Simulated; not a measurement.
# HgS (P3_221): the dielectric response by several routes

How strongly does HgS (P3_221) screen? Routes: perturbation theory, a sum over states and the RPA step of G0W0.

Method: linear response on PBE, plane waves, PAW.

## Step 1: Starting point

The structure is trigonal, space group P3_221 (No. 154). The conventional cell has a = 4.431 Å, b = 4.431 Å, c = 9.746 Å, α = 90.00°, β = 90.00°, γ = 120.00°. Hg has 2 S at 2.39 Å nearest. Nearest to S lie 2 Hg at 2.39 Å. Farther neighbours and most contacts between anions are not listed.

The cell and positions are those that the Materials Project relaxed with its own functionals (PBE, PBE+U or r2SCAN), kept fixed. Spin-orbit coupling is left out unless a step names it. The default PAW set here is soft_2. Its files were made with PBE.

## Step 2: Response to a homogeneous field

ε∞ sets how strongly the crystal screens. Perturbation theory gives it with local fields and without a sum over empty bands.

This step: dielectric response by perturbation theory, PBE, plane waves, PAW.

File input.yaml:

```yaml
crystal:
  lattice:
    - [4.4307081365, 0.0, 0.0]
    - [-2.2153540683, 3.837105803, 0.0]
    - [0.0, 0.0, 9.745591]
  atoms:
    - { symbol: Hg, position: [0.24155, 0.0, 0.66666667] }
    - { symbol: Hg, position: [0.75845, 0.75845, 0.0] }
    - { symbol: Hg, position: [0.0, 0.24155, 0.33333333] }
    - { symbol: S, position: [0.543488, 0.0, 0.16666667] }
    - { symbol: S, position: [0.456512, 0.456512, 0.5] }
    - { symbol: S, position: [0.0, 0.543488, 0.83333333] }
kpoints:
  mp_grid: { grid: [6, 6, 2] }
hamiltonian:
  xc: pbe
scf:
  occupations: { method: fixed }
dielectric: {}
```

Started as:

```
$ dft run input.yaml --threads 3 --pin off --max-ram 64512MiB --backend cuda --events-out ev --progress --plain --runs-dir out --devices 1 --max-vram 24GiB  # rebuilt from the run's record
```

Numbers of over 12 decimals in the logs are rounded to 6 here.

What it wrote:

```text
GPUs: using 1 of 1 available (devices: 1).
Engine: dft, x86_64-unknown-linux-gnu
Pseudopotentials: kind: paw
Pseudopotential: Hg, paw, valence charge 20, recommended cutoff 420 eV (normal), Hg.paw
Pseudopotential: S, paw, valence charge 6, recommended cutoff 420 eV (normal), S.paw
Functional definition: PBE
  parameter kappa = 0.804
  parameter beta = 0.066725
  exchange = pbe_x(kappa = kappa, mu = beta*pi^2/3)
  correlation = pbe_c(beta = beta)
device memory: the entry about to start is reckoned to put 3.8 GiB on a device that reports 68.9 GiB free (of which the cap on the GPU budget leaves the run 24.0 GiB)
GPU FFT provider: cuFFT
GPU libraries: cuBLAS 13.8.2, cuFFT 12.4.0, cuSOLVER 12.3.4
Crystal: 6 atoms, lattice volume = 165.686 Å³
Basis set: ecut = 420 eV, 3267 PW (Γ), exchange–correlation on 60×60×144 points (8 copies of the dense FFT grid, shifted against one another)
Bands: 47, of which v1, the nominal top of the filled ones, is band 39 counted from 1 (38 counted from 0)
Symmetry: 6 space group operations
k-points: 40 of 72 (irreducible under 1 space group operation, time reversal used)
Non-local potential: Hg, projectors of the file, l = 0: 3, l = 1: 2, l = 2: 2, l = 3: 1
Non-local potential: S, projectors of the file, l = 0: 2, l = 1: 2, l = 2: 2
PAW form: soft (Blöchl's): semilocal exchange-correlation on the pseudo side does not see the compensation charge
PAW one-centre angular grid: Hg, 590 points (default); XC on 64 Gauss nodes
PAW one-centre angular grid: S, 110 points (default); XC on 64 Gauss nodes
Initial density: superposition of atomic densities (neutral atoms: chi_scale 0, normalization atom), corrected by the library's trained network
Initial wavefunctions: pseudopotential atomic-orbital guess
GPU buffer pool allocated for 64800 grid points (all kernels)
GPU transforms: local potential and band sums: pruned to the plane-wave sphere, on 30×30×72
Functional: x = pbe(κ = 0.804, μ = 0.219515), c = pbe(β = 0.066725)
SCF iter   1: F=—  HF=-44147.459227 eV  |F-HF|=—  |Δ(HF+E_count)|=         —  Δρ=1.27e-3  dr2=2.26e-3  ethr=1.77e-3  ⟨swp⟩=5.0  Hψ=6925  notcnv=0  defer=221
preconditioner: auto → Resta (q_TF=auto, 2.406 Å⁻¹)  ε∞=5.6  [insulator: Δε(μ)=1.702 eV  Ē_g=9.892 eV  n_scr=36 (ndim 8)  ℏωp=21.2 eV  f_vac=0.078  ε∞_Penn≈5.6]
SCF iter   2: F=—  HF=-44147.460111 eV  |F-HF|=—  |Δ(HF+E_count)|=   8.84e-4  Δρ=6.62e-4  dr2=3.65e-4  ethr=2.89e-6  ⟨swp⟩=2.0  Hψ=3381  notcnv=0  defer=237
SCF iter   3: F=—  HF=-44147.461149 eV  |F-HF|=—  |Δ(HF+E_count)|=   1.04e-3  Δρ=2.05e-4  dr2=5.40e-5  ethr=4.68e-7  ⟨swp⟩=2.0  Hψ=2373  notcnv=0  defer=237
SCF iter   4: F=—  HF=-44147.460638 eV  |F-HF|=—  |Δ(HF+E_count)|=   5.11e-4  Δρ=4.10e-5  dr2=2.87e-6  ethr=6.92e-8  ⟨swp⟩=2.0  Hψ=2800  notcnv=0  defer=216
SCF iter   5: F=—  HF=-44147.461710 eV  |F-HF|=—  |Δ(HF+E_count)|=   1.07e-3  Δρ=1.34e-5  dr2=3.65e-7  ethr=3.68e-9  ⟨swp⟩=2.0  Hψ=2880  notcnv=0  defer=94
SCF iter   6: F=—  HF=-44147.461711 eV  |F-HF|=—  |Δ(HF+E_count)|=   3.50e-7  Δρ=3.60e-6  dr2=2.70e-8  ethr=4.69e-10  ⟨swp⟩=2.2  Hψ=2859  notcnv=0  defer=96
SCF iter   7: F=—  HF=-44147.461711 eV  |F-HF|=—  |Δ(HF+E_count)|=   2.34e-8  Δρ=8.71e-7  dr2=1.68e-9  ethr=3.46e-11  ⟨swp⟩=2.0  Hψ=2868  notcnv=0  defer=96
SCF iter   8: F=-44147.461711 eV  HF=-44147.461711 eV  |F-HF|=9.46e-11  |Δ(HF+E_count)|=   1.74e-9  Δρ=1.77e-7  dr2=5.23e-11  ethr=1.00e-12  ⟨swp⟩=8.3  Hψ=7830  notcnv=0
SCF 1 converged in 8 iterations: F = -44147.461711 eV  dr2 = 5.23e-11
  greatest PAW one-centre occupation: 1.000 electrons in one spin orbital (limit 2), on the Hg atom at site 1 (counted from 0), in its partial waves of l = 0
the response reads at least the filled bands of the reference SCF and the lowest empty band at each k-point, and that SCF's band table does not vouch for those bands. The notice of the band table in this run's record says why
device memory: the entry about to start is reckoned to put 0.1 GiB (of the 0.2 GiB reckoned in all, the device holds 0.2 GiB already) on a device that reports 68.8 GiB free (of which the cap on the GPU budget leaves the run 23.9 GiB)
device memory: the entry about to start is reckoned to put 2.2 GiB (of the 2.3 GiB reckoned in all, the device holds 0.2 GiB already) on a device that reports 68.8 GiB free (of which the cap on the GPU budget leaves the run 23.9 GiB)
DFPT response loops at Γ: preconditioner auto → Resta (q_TF=auto, 2.406 Å⁻¹)  ε∞=5.9 (no band partly filled); β = 1.00, the filter's whole step (`scf.mixing.beta` (0.50) is not read by the response loops at its default; to damp them type it under 1.00, their step now; it binds the ground state too); Broyden in place of MSR1
── the response to a field inside a basis, on 8×8×4 k-points: an SCF that follows is theirs, and a resumed run solves both again ──
device memory: the entry about to start is reckoned to put 0.6 GiB on a device that reports 68.6 GiB free (of which the cap on the GPU budget leaves the run 23.9 GiB)
GPU FFT provider: cuFFT
GPU libraries: cuBLAS 13.8.2, cuFFT 12.4.0, cuSOLVER 12.3.4
Bands: 40, of which v1, the nominal top of the filled ones, is band 39 counted from 1 (38 counted from 0)
k-points: 72 of 256 (irreducible under 2 space group operations, time reversal used)
Initial density: handed on by an earlier stage of this run
Initial wavefunctions: pseudopotential atomic-orbital guess (no wavefunctions were taken with the density)
GPU buffer pool allocated for 64800 grid points (all kernels)
GPU transforms: band sums: pruned to the plane-wave sphere, on 30×30×72
Eigensolver: Dense (72 Hₖ)
SCF iter   1: F=—  HF=-44147.349608 eV  |F-HF|=—  |Δ(HF+E_count)|=         —  Δρ=2.80e-4  dr2=3.25e-5  ethr=1.00e-1
preconditioner: auto → Resta (q_TF=auto, 2.406 Å⁻¹)  ε∞=8.3  [insulator: Δε(μ)=1.777 eV  Ē_g=7.836 eV  n_scr=36 (ndim 8)  ℏωp=21.2 eV  f_vac=0.076  ε∞_Penn≈8.3]
SCF iter   2: F=—  HF=-44147.349640 eV  |F-HF|=—  |Δ(HF+E_count)|=   3.18e-5  Δρ=1.55e-4  dr2=1.13e-5  ethr=4.17e-8
SCF iter   3: F=—  HF=-44147.349654 eV  |F-HF|=—  |Δ(HF+E_count)|=   1.45e-5  Δρ=1.21e-5  dr2=2.82e-7  ethr=1.45e-8
SCF iter   4: F=-44147.349654 eV  HF=-44147.349654 eV  |F-HF|=2.69e-8  |Δ(HF+E_count)|=   1.62e-7  Δρ=3.45e-6  dr2=2.89e-8  ethr=3.61e-10
SCF 1 converged in 4 iterations: F = -44147.349654 eV  dr2 = 2.89e-8
  greatest PAW one-centre occupation: 1.000 electrons in one spin orbital (limit 2), on the Hg atom at site 0 (counted from 0), in its partial waves of l = 0
device memory: the entry about to start is reckoned to put 0.1 GiB (of the 0.4 GiB reckoned in all, the device holds 0.3 GiB already) on a device that reports 68.3 GiB free (of which the cap on the GPU budget leaves the run 23.7 GiB)
device memory: the entry about to start is reckoned to put 3.4 GiB on a device that reports 68.4 GiB free (of which the cap on the GPU budget leaves the run 23.7 GiB)
DFPT response loops at Γ: preconditioner auto → Resta (q_TF=auto, 2.406 Å⁻¹)  ε∞=5.8 (no band partly filled); β = 1.00, the filter's whole step (`scf.mixing.beta` (0.50) is not read by the response loops at its default; to damp them type it under 1.00, their step now; it binds the ground state too); Broyden in place of MSR1
SCF converged after 8 iterations
Free energy (F): -44147.461711 eV
Harris-Foulkes:  -44147.461711 eV  (|F-HF|=9.46e-11)
Internal energy: -44147.461711 eV  (E = F + TS)
E sigma→0 (E₀):  -44147.461711 eV
Fermi energy:    6.485195 eV
--- Per-component energies (eV) ---
  E_band       = -1584.709662
  E_kinetic    = 2124.778696
  E_local      = -10643.179145  (includes V_loc(G=0)·N_el)
  E_nonlocal   = 303.189199
  E_hartree    = 4506.393466
  E_xc         = -949.233926
  E_vxc        = -1044.425419  (∫ρ·V_xc dr)
  E_paw        = -31633.430284  (= ΣΔE_a)
  E_vpaw       = -1337.862367  (= ΣTr[D̂ρ^β])
  E_aug_tail   = 0.002785  (compensation charges beyond the density's cutoff)
  E_ewald      = -7855.982503
  E_smearing   = -0.000000  (= −TS)
  E_closure    = -0.000000  (closes the sum)
  Σ components = -44147.461711   (vs F -44147.461711, Δ=0.00e0)
--- Band table (eV; the first three rows and the last of 40) ---
  k-point 0: bands = [... 35 lower, 5.2781, 6.3828, 6.4735, 6.4735, 8.1823, 9.9375, 9.9375, 11.1694, ... 4 higher]
  k-point 1: bands = [... 35 lower, 5.3498, 6.4196, 6.4852, 6.4852, 8.9604, 8.9604, 9.7232, 11.0330, ... 4 higher]
  k-point 2: bands = [... 35 lower, 5.4353, 5.9977, 6.2245, 6.4198, 8.5453, 10.0499, 10.2839, 10.7930, ... 4 higher]
  k-point 39: bands = [... 35 lower, 5.0312, 5.1305, 6.0424, 6.0538, 8.8512, 9.5491, 9.8309, 10.5154, ... 4 higher]
--- Dielectric response (ions clamped): 3 representative field directions + reference, inside a basis on a mesh of 256 k-points (Σ response iterations 15) ---
  ε∞ (high-frequency dielectric tensor):
        5.914435     0.000000    -0.000000
        0.000000     5.914435    -0.000000
       -0.000000    -0.000000     8.063042
  Born effective charges Z* (e; rows j = field, columns β = displacement):
    site 0:
         1.01352   -0.00000    0.00000
        -0.00000    1.98801   -0.09924
         0.00000   -0.86878    2.09046
    site 1:
         1.74439   -0.42197   -0.08595
        -0.42197    1.25715    0.04962
        -0.75238    0.43439    2.09046
    site 2:
         1.74439    0.42197    0.08595
         0.42197    1.25715    0.04962
         0.75238    0.43439    2.09046
    site 3:
        -1.39425    0.00000   -0.00000
         0.00000   -1.60728    0.03256
         0.00000   -0.14874   -2.09046
    site 4:
        -1.55403    0.09224    0.02820
         0.09224   -1.44751   -0.01628
        -0.12881    0.07437   -2.09046
    site 5:
        -1.55403   -0.09224   -0.02820
        -0.09224   -1.44751   -0.01628
         0.12881    0.07437   -2.09046
  Z* charge neutrality: 8.297e-3 e pre-enforcement
  solved inside a basis spanned on kpoints, on 8×8×4 k-points, its susceptibility summed on 10×10×4: ε∞ is read to err by 2.7e-2, Z* by 2.5e-2 e (field_mesh: kpoints solves on kpoints); Z* is corrected for what the basis lacks
```

The job ended after 38 s (1 × NVIDIA H100 80GB HBM3 (shared by 3 runs) with 3 threads of AMD EPYC 7R13 (Zen 3), shared host; peak memory 2.9 GiB; 79 s of CPU time).

The column dr2 measures how far the density is from self-consistency, as an energy; F and HF (Harris–Foulkes) agree once it is small.

This step gave:

```
stated error of ε∞ : 0.027
```

One over ε∞ averages 0.15, under the quarter of exact exchange in PBE0, which by this rule of thumb may open the gap too far.

High-frequency dielectric tensor:

```
5.91 0.00 0.00
0.00 5.91 0.00
0.00 0.00 8.06
```

Born effective charge (e), principal values of the symmetric part by kind of site:

```
atom  atoms with these values    low  middle   high   mean
 Hg1                        3   1.01    1.55   2.53   1.70
  S4                        3  -2.10   -1.60  -1.39  -1.70
```

In full for Hg1:

```
 1.01  0.00  0.00
 0.00  1.99 -0.10
 0.00 -0.87  2.09
```

## Step 3: Independent-particle spectrum

The independent-particle spectrum shows where the oscillator strength lies, before excitons and local fields.

This step: independent-particle optics on PBE, plane waves, PAW.

input.yaml, as its differences from that of step 2:

```diff
@@ -18,2 +18,4 @@
   occupations: { method: fixed }
-dielectric: {}
+  n_extra_bands: 113
+output:
+  optics: { e_range: [0, 25], de: 0.1, sigma: 0.2 }
```

What it wrote:

```text
[...]
GPUs: using 1 of 1 available (devices: 1).
[...]
GPU FFT provider: cuFFT
GPU libraries: cuBLAS 13.8.2, cuFFT 12.4.0, cuSOLVER 12.3.4
Crystal: 6 atoms, lattice volume = 165.686 Å³
Basis set: ecut = 420 eV, 3267 PW (Γ)
Bands: 152, of which v1, the nominal top of the filled ones, is band 39 counted from 1 (38 counted from 0)
Symmetry: 6 space group operations
[...]
k-points: 14 of 72 (time reversal used)
[...]
GPU buffer pool allocated for 64800 grid points (all kernels)
[...]
SCF iter   1: F=—  HF=-44147.456990 eV  |F-HF|=—  |Δ(HF+E_count)|=         —  Δρ=1.26e-3  dr2=1.98e-3  ethr=1.77e-3  ⟨swp⟩=4.0  Hψ=7159  notcnv=0  defer=1469
[...]
SCF iter   9: F=-44147.461770 eV  HF=-44147.461770 eV  |F-HF|=7.28e-12  |Δ(HF+E_count)|=    0.00e0  Δρ=3.97e-8  dr2=1.91e-12  ethr=1.00e-12  ⟨swp⟩=12.3  Hψ=16302  notcnv=0
SCF 1 converged in 9 iterations: F = -44147.461770 eV  dr2 = 1.91e-12
[...]
Optics k sum: 0 of 14 k-points
Optics k sum: 1 of 14 k-points
[...]
Optics k sum: 14 of 14 k-points
[...]
SCF converged after 9 iterations
Free energy (F): -44147.461770 eV
[...]
Internal energy: -44147.461770 eV  (E = F + TS)
E sigma→0 (E₀):  -44147.461770 eV
Fermi energy:    6.485191 eV
[...]
--- Band table (eV; the first three rows and the last of 14) ---
  k-point 0: bands = [... 35 lower, 5.2781, 6.3828, 6.4735, 6.4735, 8.1823, 9.9375, 9.9375, 11.1694, ... 109 higher]
  k-point 1: bands = [... 35 lower, 5.3498, 6.4196, 6.4852, 6.4852, 8.9604, 8.9604, 9.7232, 11.0330, ... 109 higher]
  k-point 2: bands = [... 35 lower, 5.4353, 5.9977, 6.2245, 6.4198, 8.5453, 10.0499, 10.2839, 10.7930, ... 109 higher]
  k-point 13: bands = [... 35 lower, 4.7753, 5.1983, 5.1983, 5.9864, 9.5588, 9.9224, 9.9224, 11.3950, ... 109 higher]
```

The job ended after 66 s (1 × NVIDIA H100 80GB HBM3 (shared by 3 runs) with 3 threads; peak memory 1.9 GiB).

Numbers from this step:

- ε∞ without local fields (xx, yy, zz): 7.038, 7.038, 8.675
- electrons in the f-sum (xx, yy, zz): 57.90, 57.90, 57.91
- bands in the explicit sum (the static value is completed to all bands): 152

The sum gives ε∞ = 7.04 and 8.67 without local fields.

Independent particles, no local fields, Gaussian width 0.2 eV. ε₂ against photon energy; read off at these points:

```
photon energy (eV)    xx=yy       zz
              1.00        0        0
              1.50  0.00852  0.00723
              2.00    0.257    0.438
              2.50    0.636     1.02
              3.00     5.33     9.92
              3.50     9.18     18.6
              4.00     11.8     12.8
              4.50     8.52     11.9
              5.00     7.14     12.0
              5.50     9.13     6.98
              5.60     9.54     6.07
              6.00     5.17     3.56
              6.50     4.37     2.92
              7.00     4.07     3.55
              7.50     3.10     4.05
              8.00     2.14     1.84
              8.50     2.19     2.54
              9.00     2.60     2.76
              9.50     2.52     1.99
             10.00     2.48     1.88
             10.50     2.15     1.55
             11.00     1.80     1.77
             11.50     1.79     1.68
             12.00     1.53     1.50
             12.50     1.83     1.42
             13.00     1.33    0.857
             13.50    0.890    0.657
             14.00    0.842    0.619
             14.50     1.07    0.751
             15.00     1.12    0.868
             15.50    0.983     1.12
             16.00    0.872     1.05
             16.50    0.771    0.725
             17.00    0.681    0.703
             17.50    0.767    0.729
             18.00    0.775    0.836
             18.50    0.708    0.635
             19.00    0.674    0.603
             19.50    0.615    0.554
             20.00    0.627    0.525
             20.50    0.621    0.539
             21.00    0.553    0.510
             21.50    0.503    0.469
             22.00    0.521    0.466
             22.50    0.499    0.443
             23.00    0.457    0.442
             23.50    0.456    0.449
             24.00    0.486    0.429
             24.50    0.522    0.424
             25.00    0.458    0.382
```

[end of part 1 of 2]

[Paths, hosts, dates, memory and timing lines, banners, echoed tables and standing remarks are left out of the program output.]

[Logs are printed without paths, hosts, clocks, repeated set-up lines and the standing remarks that a program may print on its own settings, such as how far it seeks lower states.]

[Runs of the session that timed out or met a known fault of the program may be left out.]

[Cells called generated may have been cut or substituted from an entry of the Crystallography Open Database or the Materials Project.]

[Hosts, paths, dates, database ids (printed as entryN), source tags and the programs' standing remarks are cut or masked in the printed files.]
